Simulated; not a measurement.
Computed results, one entry a study.

**NiSe (model structure) sheet: optical absorption**

The cell holds 4 atoms: 2 Se and 2 Ni. Cell: a = 3.740 Å, b = 3.740 Å, c = 18.230 Å, α = 90.0°, β = 90.0°, γ = 60.0°. All Te replaced by Se in a single layer of NiTe. Vacuum lies along c.

```
Se Ni
1.0
     3.73992    0.00000    0.00000
     1.86996    3.23887    0.00000
     0.00000    0.00000   18.23000
Se Ni
2 2
Direct
  0.00000 0.00000 0.41135
  0.66667 0.66667 0.58865
  0.00000 0.00000 0.54031
  0.66667 0.66667 0.45969
```

| Quantity | Value |
| --- | --- |
| method | DFT, PBE, plane-wave PAW, default files, scalar-relativistic, independent-particle optical response without local fields (and 2 further levels or steps) |
| program | unnamed code |
| settings of one run | response mesh 21×21×1, line width 0.1 eV, carrier damping 0.05 eV, cutoff 420 eV, Fermi-Dirac occupations, smearing width 0.05 eV, geometry relaxed |
| cost | 3 runs, 2.2 min in all on 4 threads of Arm Neoverse V1, shared host (the runs of this entry) |
| notes | Values taken over the cell’s volume include its vacuum. The program’s warnings: optics band completion and optics on partly filled bands. The Fermi-Dirac width of 0.05 eV acts as an electron temperature of 580 K in the carriers’ term. The carriers’ damping of 0.05 eV is typed, not computed; it shapes the response at the lowest energies. The run has no spin polarisation. A start with parallel moments lost them; other magnetic orders weren’t tried. |
| gap on the path | 0 eV |
| strongest absorbance peak | 1.59 eV |
| peak absorbance | 18.7 % |

At this level (PBE, independent particles) the NiSe sheet is metallic or nearly so and absorbs 3.6 % of green light at normal incidence. In the base run the highest peak of the absorbance, the carriers’ rise at the lowest energies apart, is 18.7 % of normally incident light, at 1.59 eV (E ∥ x, up to 10 eV).

[Logs are printed without paths, hosts, clocks, repeated set-up lines and the standing remarks that a program may print on its own settings, such as how far it seeks lower states.]

[Hosts, paths, dates, database ids (printed as entryN), source tags and the programs' standing remarks are cut or masked in the printed files.]
